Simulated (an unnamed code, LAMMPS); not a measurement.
# Amorphous Hg33S25Se8 (66 atoms): support functions against a reference

Wanted: errors and times of a linear-scaling basis for amorphous Hg33S25Se8 (66 atoms). A setting counts as converged where the r.m.s. difference of forces stays under 1 % of the r.m.s. force.

Method: Kohn-Sham DFT, PBE, PAW (set soft_2, large core), plane waves, in the unnamed code.

### 1. Starting point

The cell holds 66 atoms: 33 Hg, 25 S and 8 Se. Cell: a = 12.034 Å, b = 12.034 Å, c = 12.034 Å, α = 90.0°, β = 90.0°, γ = 90.0°. 66 atoms (33 Hg, 25 S, 8 Se) placed at random at 7.67 g/cm³, melted at 2500 K for 10 ps at fixed volume with the Stillinger-Weber II-VI potential (Zhou et al., Phys. Rev. B 88, 085309 (2013)). Quenched from 2500 K to 500 K at 300 K/ps and fixed volume, held 5 ps, then minimised at fixed cell.

What the set-up can't give: The quench rate of 300 K/ps is orders of magnitude faster than experiment, which tends to freeze in extra defects. The network of bonds at the start is that of the classical potential that made the cell, and needn't be the one that DFT or experiment would give. Only the Γ point is sampled, in a cell whose shortest periodic width is 12 Å. Spin–orbit coupling is left out, which matters for the levels of the heavy elements.

### 2. The classical run that made the cell

A classical potential makes the cell.

This step: classical MD, Stillinger-Weber II-VI potential (Zhou et al., Phys. Rev. B 88, 085309 (2013)) (LAMMPS 22 Jul 2025 - Update 4).

in.lmp

```
# melt-quench of Hg33S25Se8
units metal
atom_style atomic
boundary p p p
region box block 0 12.0340 0 12.0340 0 12.0340
create_box 3 box
mass 1 200.5920   # Hg
mass 2 32.0600   # S
mass 3 78.9710   # Se
create_atoms 1 random 33 699039 NULL overlap 2.14 maxtry 2000
create_atoms 2 random 25 699046 NULL overlap 2.14 maxtry 2000
create_atoms 3 random 8 699053 NULL overlap 2.14 maxtry 2000
pair_style sw
pair_coeff * * CdTeZnSeHgS0.sw Hg S Se
neigh_modify delay 0 every 1 check yes
thermo_style custom step time temp pe press density
thermo_modify norm yes
timestep 0.001
thermo 100
min_style cg
minimize 1e-4 1e-4 200 2000
reset_timestep 0
velocity all create 2500 699040 mom yes dist gaussian
fix lim all nve/limit 0.05
fix lan all langevin 2500 2500 0.1 699041 zero yes
thermo 500
run 1000 post no
unfix lim
unfix lan
thermo 1666
fix md all nvt temp 2500 2500 0.1
run 10000 post no
unfix md
thermo 666
fix md all nvt temp 2500 500 0.1
run 6667 post no
unfix md
thermo 2500
fix md all nvt temp 500 500 0.1
run 5000 post no
unfix md
thermo 100
min_style cg
minimize 0 1e-3 2000 20000
write_dump all custom glass.dump id type xs ys zs modify sort id
```

The run is started by

```sh
> lmp -in in.lmp -log none -nocite
```

Numbers of over 12 decimals in the logs are rounded to 6 here.

The program printed:

```text
LAMMPS (22 Jul 2025 - Update 4)
Created orthogonal box = (0 0 0) to (12.034 12.034 12.034)
Created 33 atoms
Created 25 atoms
Created 8 atoms
   Step          Time           Temp          PotEng         Press         Density
         0   0              0              0.54188634     415905.29      7.6730171
        54   0.054          0             -1.5691311     -3929.1341      7.6730171
Minimization stats:
  Stopping criterion = energy tolerance
  Energy initial, next-to-last, final =
     0.541886335498442  -1.56900066676214  -1.56913110925386
[... 35 lines left out ...]
     22667   22.667         434.38985     -1.6293702      4675.9336      7.6730171
   Step          Time           Temp          PotEng         Press         Density
     22667   22.667         434.38985     -1.6293702      4675.932       7.6730171
     22700   22.7           434.38985     -1.6906671      2115.3169      7.6730171
     22780   22.78          434.38985     -1.691399       2691.4538      7.6730171
Minimization stats:
  Stopping criterion = force tolerance
  Energy initial, next-to-last, final =
     -1.62937022637745   -1.6913990233093  -1.69139902417322
  Force two-norm initial, final = 7.8065289 0.00088527225
  Iterations, force evaluations = 113 224
```

### 3. Plane-wave single point

The first run uses the default basis; a harder plane-wave run follows as the reference for the support functions.

input.yaml

```yaml
crystal:
  lattice:
    - [12.034, 0.0, 0.0]
    - [0.0, 12.034, 0.0]
    - [0.0, 0.0, 12.034]
  atoms:
    - { symbol: Hg, position: [0.4784, 0.61002, 0.67952] }
    - { symbol: Hg, position: [0.2522, 0.17145, 0.40695] }
    - { symbol: Hg, position: [0.34347, 0.8915, 0.21875] }
    - { symbol: Hg, position: [0.01562, 0.55012, 0.46278] }
    - { symbol: Hg, position: [0.66484, 0.46175, 0.12113] }
    - { symbol: Hg, position: [0.5375, 0.75379, 0.36599] }
    - { symbol: Hg, position: [0.82581, 0.78952, 0.61907] }
    - { symbol: Hg, position: [0.52815, 0.1565, 0.13023] }
    - { symbol: Hg, position: [0.15603, 0.69886, 0.77048] }
    - { symbol: Hg, position: [0.22996, 0.42278, 0.64224] }
    - { symbol: Hg, position: [0.60882, 0.74513, 0.95478] }
    - { symbol: Hg, position: [0.75592, 0.99747, 0.89414] }
    - { symbol: Hg, position: [0.30209, 0.70339, 0.00064] }
    - { symbol: Hg, position: [0.66451, 0.97287, 0.48527] }
    - { symbol: Hg, position: [0.77086, 0.66983, 0.29684] }
    - { symbol: Hg, position: [0.17998, 0.43841, 0.96184] }
    - { symbol: Hg, position: [0.93099, 0.49672, 0.08109] }
    - { symbol: Hg, position: [0.44086, 0.46456, 0.33447] }
    - { symbol: Hg, position: [0.51996, 0.23435, 0.6055] }
    - { symbol: Hg, position: [0.25267, 0.12706, 0.80842] }
    - { symbol: Hg, position: [0.74608, 0.50127, 0.57851] }
    - { symbol: Hg, position: [0.15236, 0.43383, 0.2497] }
    - { symbol: Hg, position: [0.86899, 0.15724, 0.07331] }
    - { symbol: Hg, position: [0.74077, 0.90077, 0.15359] }
    - { symbol: Hg, position: [0.46637, 0.40139, 0.88822] }
    - { symbol: Hg, position: [0.33244, 0.90356, 0.58222] }
    - { symbol: Hg, position: [0.0092, 0.96993, 0.75526] }
    - { symbol: Hg, position: [0.77123, 0.28181, 0.38396] }
    - { symbol: Hg, position: [0.98473, 0.77806, 0.04753] }
    - { symbol: Hg, position: [0.81083, 0.58607, 0.84246] }
    - { symbol: Hg, position: [0.01679, 0.94066, 0.37967] }
    - { symbol: Hg, position: [0.1592, 0.06882, 0.08052] }
    - { symbol: Hg, position: [0.73906, 0.31115, 0.8191] }
    - { symbol: S, position: [0.88336, 0.82217, 0.85663] }
    - { symbol: S, position: [0.53562, 0.93329, 0.64762] }
    - { symbol: S, position: [0.40449, 0.26068, 0.28219] }
    - { symbol: S, position: [0.78424, 0.67176, 0.07683] }
    - { symbol: S, position: [0.22997, 0.27619, 0.10467] }
    - { symbol: S, position: [0.39178, 0.65701, 0.22652] }
    - { symbol: S, position: [0.91946, 0.74828, 0.4255] }
    - { symbol: S, position: [0.55305, 0.95707, 0.26298] }
    - { symbol: S, position: [0.12839, 0.61534, 0.10618] }
    - { symbol: S, position: [0.1608, 0.71892, 0.33309] }
    - { symbol: S, position: [0.25064, 0.50766, 0.44607] }
    - { symbol: S, position: [0.02002, 0.40519, 0.67115] }
    - { symbol: S, position: [0.30742, 0.54382, 0.80933] }
    - { symbol: S, position: [0.58369, 0.41614, 0.69723] }
    - { symbol: S, position: [0.64078, 0.73493, 0.74326] }
    - { symbol: S, position: [0.59655, 0.12828, 0.78743] }
    - { symbol: S, position: [0.38563, 0.70938, 0.51377] }
    - { symbol: S, position: [0.50534, 0.57159, 0.02185] }
    - { symbol: S, position: [0.55283, 0.95219, 0.9961] }
    - { symbol: S, position: [0.59614, 0.16804, 0.41561] }
    - { symbol: S, position: [0.68636, 0.2677, 0.03068] }
    - { symbol: S, position: [0.30591, 0.92932, 0.99158] }
    - { symbol: S, position: [0.21637, 0.90529, 0.75914] }
    - { symbol: S, position: [0.4107, 0.19532, 0.94275] }
    - { symbol: S, position: [0.23601, 0.95759, 0.39719] }
    - { symbol: Se, position: [0.85245, 0.28997, 0.59666] }
    - { symbol: Se, position: [0.96949, 0.96784, 0.16696] }
    - { symbol: Se, position: [0.81016, 0.04119, 0.65405] }
    - { symbol: Se, position: [0.97106, 0.61996, 0.68498] }
    - { symbol: Se, position: [0.03386, 0.13573, 0.90509] }
    - { symbol: Se, position: [0.96661, 0.38267, 0.8783] }
    - { symbol: Se, position: [0.66689, 0.47925, 0.35911] }
    - { symbol: Se, position: [0.30433, 0.22236, 0.61548] }
kpoints:
  mp_grid: { grid: [1, 1, 1] }
hamiltonian:
  xc: pbe
  pseudopotentials: { kind: paw, core: large }
scf:
  occupations: { method: fermi_dirac, width: 0.025 }
output:
  forces: true
  stress: true
  populations: true
  dos:
    method: { smearing: { sigma: 0.1 } }
    de: 0.1
    projected: { site_lists: { Hg: [Hg], S: [S], Se: [Se] } }
  eigenvalues: true
  write_density: true
  write_potential: true
  volumetric_format: npy
```

The run is started by

```sh
> dft run input.yaml --threads 4 --pin off --max-ram 8192MiB --backend cpu --events-out ev --progress --plain --runs-dir out
```

The program printed:

```text
Engine: dft, x86_64-unknown-linux-gnu
Pseudopotentials: kind: paw
Pseudopotential: Hg, paw, valence charge 12, recommended cutoff 420 eV (normal), Hg.paw#standard-large-core
Pseudopotential: S, paw, valence charge 6, recommended cutoff 420 eV (normal), S.paw
Pseudopotential: Se, paw, valence charge 6, recommended cutoff 420 eV (normal), Se.paw#standard-large-core
[... 5 lines on functional and potentials left out ...]
Crystal: 66 atoms, lattice volume = 1742.730 Å³
Basis set: ecut = 420 eV, 34049 PW (Γ), exchange–correlation on 162×162×162 points (8 copies of the dense FFT grid, shifted against one another)
Bands: 363, of which v1, the nominal top of the filled ones, is band 297 counted from 1 (296 counted from 0)
Symmetry: 1 space group operations
Space group: P1 (ITA 1), of the structure as read, at distance tolerance 1.2e-4 Å
k-points: 1
[... 7 lines on functional and potentials left out ...]
Initial density: superposition of atomic densities (chi_scale 0.1, normalization cell, long waves kept (reshape's long-wave potential 0.38 eV rms))
Initial wavefunctions: pseudopotential atomic-orbital guess
Functional: x = pbe(κ = 0.804, μ = 0.219515), c = pbe(β = 0.066725)
SCF iter   1: F=—  HF=-406456.194254 eV  |F-HF|=—  |Δ(HF+E_count)|=         —  Δρ=2.19e-2  dr2=2.28e1  ethr=3.10e-3  ⟨swp⟩=8.0  Hψ=1740  notcnv=0  defer=20
preconditioner: auto → LDOS  [metal: Δε(μ)=0.032 eV  Ē_g=8.667 eV  σ=0.025 eV  W_gap=0.31  n_scr=364 (ndim 8)  ℏωp=21.7 eV  f_vac=0.051  D(μ)=43.38/eV (n_scr^D=256)  β→1.0]
SCF iter   2: F=—  HF=-406453.763482 eV  |F-HF|=—  |Δ(HF+E_count)|=    2.43e0  Δρ=1.24e-2  dr2=6.55e0  ethr=3.10e-3  ⟨swp⟩=3.0  Hψ=738  notcnv=0  defer=51
SCF iter   3: F=—  HF=-406452.884548 eV  |F-HF|=—  |Δ(HF+E_count)|=   8.79e-1  Δρ=4.57e-3  dr2=1.21e0  ethr=1.10e-3  ⟨swp⟩=4.0  Hψ=653  notcnv=0  defer=51
SCF iter   4: F=—  HF=-406452.682877 eV  |F-HF|=—  |Δ(HF+E_count)|=   2.02e-1  Δρ=1.33e-3  dr2=8.18e-2  ethr=2.04e-4  ⟨swp⟩=2.0  Hψ=696  notcnv=0  defer=51
SCF iter   5: F=—  HF=-406452.676917 eV  |F-HF|=—  |Δ(HF+E_count)|=   5.96e-3  Δρ=5.88e-4  dr2=1.84e-2  ethr=1.38e-5  ⟨swp⟩=2.0  Hψ=616  notcnv=0  defer=51
SCF iter   6: F=—  HF=-406452.675476 eV  |F-HF|=—  |Δ(HF+E_count)|=   1.44e-3  Δρ=3.20e-4  dr2=5.32e-3  ethr=3.10e-6  ⟨swp⟩=3.0  Hψ=722  notcnv=0  defer=51
SCF iter   7: F=—  HF=-406452.674924 eV  |F-HF|=—  |Δ(HF+E_count)|=   5.52e-4  Δρ=1.64e-4  dr2=1.48e-3  ethr=8.96e-7  ⟨swp⟩=3.0  Hψ=594  notcnv=0  defer=51
SCF iter   8: F=—  HF=-406452.674770 eV  |F-HF|=—  |Δ(HF+E_count)|=   1.54e-4  Δρ=8.14e-5  dr2=3.24e-4  ethr=2.50e-7  ⟨swp⟩=3.0  Hψ=659  notcnv=0  defer=51
SCF iter   9: F=—  HF=-406452.674757 eV  |F-HF|=—  |Δ(HF+E_count)|=   1.29e-5  Δρ=3.99e-5  dr2=7.25e-5  ethr=5.45e-8  ⟨swp⟩=3.0  Hψ=655  notcnv=0  defer=51
SCF iter  10: F=—  HF=-406452.676902 eV  |F-HF|=—  |Δ(HF+E_count)|=   2.15e-3  Δρ=1.86e-5  dr2=1.57e-5  ethr=1.22e-8  ⟨swp⟩=3.0  Hψ=640  notcnv=0  defer=51
SCF iter  11: F=—  HF=-406452.676901 eV  |F-HF|=—  |Δ(HF+E_count)|=   1.35e-6  Δρ=8.25e-6  dr2=2.99e-6  ethr=2.64e-9  ⟨swp⟩=2.0  Hψ=576  notcnv=0  defer=51
SCF iter  12: F=—  HF=-406452.676900 eV  |F-HF|=—  |Δ(HF+E_count)|=   1.87e-7  Δρ=3.88e-6  dr2=7.62e-7  ethr=5.03e-10  ⟨swp⟩=2.0  Hψ=576  notcnv=0  defer=51
SCF iter  13: F=-406452.676900 eV  HF=-406452.676900 eV  |F-HF|=5.93e-8  |Δ(HF+E_count)|=   6.29e-8  Δρ=1.55e-6  dr2=9.36e-8  ethr=1.68e-11  ⟨swp⟩=19.0  Hψ=3807  notcnv=0
SCF 1 converged in 13 iterations: F = -406452.676900 eV  dr2 = 9.36e-8
  greatest PAW one-centre occupation: 0.943 electrons in one spin orbital (limit 2), on the Hg atom at site 7 (counted from 0), in its partial waves of l = 2
SCF converged after 13 iterations
Free energy (F): -406452.676900 eV
Harris-Foulkes:  -406452.676900 eV  (|F-HF|=5.93e-8)
Internal energy: -406452.599111 eV  (E = F + TS)
E sigma→0 (E₀):  -406452.638006 eV
Entropy (-TS):   -0.077789 eV (-1.179 meV/atom)
Fermi energy:    6.744928 eV
--- Per-component energies (eV) ---
  E_band       = 445.533147
  E_kinetic    = 15019.763842
  E_local      = -34410.854511  (includes V_loc(G=0)·N_el)
  E_nonlocal   = 8724.146718
  E_hartree    = 12135.392106
  E_xc         = -13607.706136
  E_vxc        = -7524.117203  (∫ρ·V_xc dr)
  E_paw        = -357492.324434  (= ΣΔE_a)
  E_vpaw       = -5634.184616  (= ΣTr[D̂ρ^β])
  E_aug_tail   = -0.009858  (compensation charges beyond the density's cutoff)
  E_ewald      = -36821.006838
  E_smearing   = -0.077789  (= −TS)
  E_closure    = 0.000000  (closes the sum)
  Σ components = -406452.676900   (vs F -406452.676900, Δ=0.00e0)
--- Forces (eV/Å), atoms counted from 1 ---
  atom   1  Hg     0.14497622     0.41135507    -0.53025291
  atom   2  Hg     0.45116507    -0.34664213    -0.38071248
  atom   3  Hg    -0.18430018     0.14076015    -0.66106824
  atom   4  Hg     0.32945846    -0.08928687    -0.52726243
  atom   5  Hg    -0.17278537    -0.04561049     0.06943188
  atom   6  Hg    -0.11060823     0.13608225     0.10794224
  atom   7  Hg    -0.28574019     0.36343738     0.01815566
  atom   8  Hg    -0.28844719    -0.33810788     0.18014400
  atom   9  Hg    -0.03458028     0.30960754    -0.16776121
  atom  10  Hg     0.30066286     0.33139957    -0.14037251
  atom  11  Hg    -0.56223322     0.64646083     0.09675708
  atom  12  Hg    -0.77245840    -0.45051756     0.01357508
  atom  13  Hg    -0.03489269     0.56070471     0.35734070
  atom  14  Hg    -0.44770585     0.19718318    -0.20035339
[...]
atom  65  Se    -0.28212798     0.50299035    -0.57324849
  atom  66  Se    -0.13214989    -0.44750040     0.28322839
  max |Σ_I F_I| component: 2.02e-5 eV/Å
--- Stress (GPa, compression-positive) ---
        0.319807       0.408504       0.290062
        0.408504       0.501553      -0.138824
        0.290062      -0.138824       1.026917
  P = ⅓ Tr σ = 0.6161 GPa (6.161 kbar)
--- Band table (eV) ---
  k-point 0: bands = ["-7.5999", "-6.7792", "-6.7133", "-6.6530", [... 347 levels ...], "11.4087", "11.4215", "11.5215", "11.5504", "11.5924", "11.6755", "11.7066", "11.7346", "11.8100", "11.8667", "11.9472", "12.0246"]
--- Löwdin populations: 66 sites ---
  site symbol       q [e]
     0     Hg     10.9789
     1     Hg     11.0949
     2     Hg     11.0450
[...]
65     Se      6.8449
  spilling = 0.010444 (of n_electrons = 594.000000)
```

The job ended after 25 s (4 threads of Intel Xeon Platinum 8488C (Sapphire Rapids), shared host; peak memory 2.1 GiB).

Reading the cycles: dr2 is the Hartree energy of the density residual (eV), the measure of convergence; HF is the Harris–Foulkes estimate of the energy, which meets the free energy F at convergence.

The program notes that potentials were chosen by core size.

The run gave:

```
free energy                             : -406452.6769 eV
free energy per atom                    : -6158.3739 eV/atom
SCF cycles                              : 13
pressure                                : 0.6161 GPa
r.m.s. force component                  : 0.3854 eV/Å
longest force                           : 1.626 eV/Å
Fermi energy                            : 6.745 eV
levels partly filled by over 2 per cent : 3
spilling of the projection              : 0.01044
```

The r.m.s. force component of 0.39 eV/Å sets the scale for the differences below.

### 4. Plane waves at 750 eV (750 eV)

The grid of the support functions holds more waves than the default cutoff, so they are judged against a harder plane-wave run.

input.yaml, the sections that differ from step 3:

```yaml
output:
  forces: true
  eigenvalues: true
basis:
  ecutwfc: "750 eV"
# crystal, kpoints, hamiltonian, scf: as in step 3
```

The program printed:

```text
[...]
Crystal: 66 atoms, lattice volume = 1742.730 Å³
Basis set: ecut = 750 eV, 81217 PW (Γ), exchange–correlation on 216×216×216 points (8 copies of the dense FFT grid, shifted against one another)
Bands: 363, of which v1, the nominal top of the filled ones, is band 297 counted from 1 (296 counted from 0)
Symmetry: 1 space group operations
[...]
k-points: 1
[...]
SCF iter   1: F=—  HF=-406456.262961 eV  |F-HF|=—  |Δ(HF+E_count)|=         —  Δρ=2.18e-2  dr2=2.29e1  ethr=3.10e-3  ⟨swp⟩=9.0  Hψ=1924  notcnv=0
[...]
SCF iter  13: F=—  HF=-406452.748458 eV  |F-HF|=—  |Δ(HF+E_count)|=   6.89e-8  Δρ=1.61e-6  dr2=1.11e-7  ethr=1.26e-10  ⟨swp⟩=2.0  Hψ=578  notcnv=0  defer=51
SCF iter  14: F=-406452.748458 eV  HF=-406452.748458 eV  |F-HF|=1.40e-8  |Δ(HF+E_count)|=   5.24e-9  Δρ=6.86e-7  dr2=2.08e-8  ethr=1.68e-11  ⟨swp⟩=14.0  Hψ=1970  notcnv=0
SCF 1 converged in 14 iterations: F = -406452.748458 eV  dr2 = 2.08e-8
[...]
SCF converged after 14 iterations
Free energy (F): -406452.748458 eV
[...]
Internal energy: -406452.670672 eV  (E = F + TS)
E sigma→0 (E₀):  -406452.709565 eV
Entropy (-TS):   -0.077786 eV (-1.179 meV/atom)
Fermi energy:    6.744833 eV
[...]
Σ components = -406452.748458   (vs F -406452.748458, Δ=0.00e0)
--- Forces (eV/Å), atoms counted from 1 ---
  atom   1  Hg     0.14505227     0.41143336    -0.53021530
  atom   2  Hg     0.45169694    -0.34666502    -0.38021044
  atom   3  Hg    -0.18407222     0.14092988    -0.66077556
  atom   4  Hg     0.32945163    -0.08886763    -0.52725865
[...]
atom  66  Se    -0.13192930    -0.44708319     0.28320202
  max |Σ_I F_I| component: 1.59e-5 eV/Å
--- Band table (eV) ---
[...]
```

It took 35 s on 4 threads; peak memory 4.3 GiB.

Forces differ from the reference by 0.28 meV/Å r.m.s., 0.074 % of their size, well within a tolerance of 1 %; the energy by -1.1 meV/atom.

[end of part 1 of 4]

[Logs are printed without paths, hosts, clocks, repeated set-up lines and the standing remarks that a program may print on its own settings, such as how far it seeks lower states.]

[Hosts, paths, dates, database ids (printed as entryN), source tags and the programs' standing remarks are cut or masked in the printed files.]
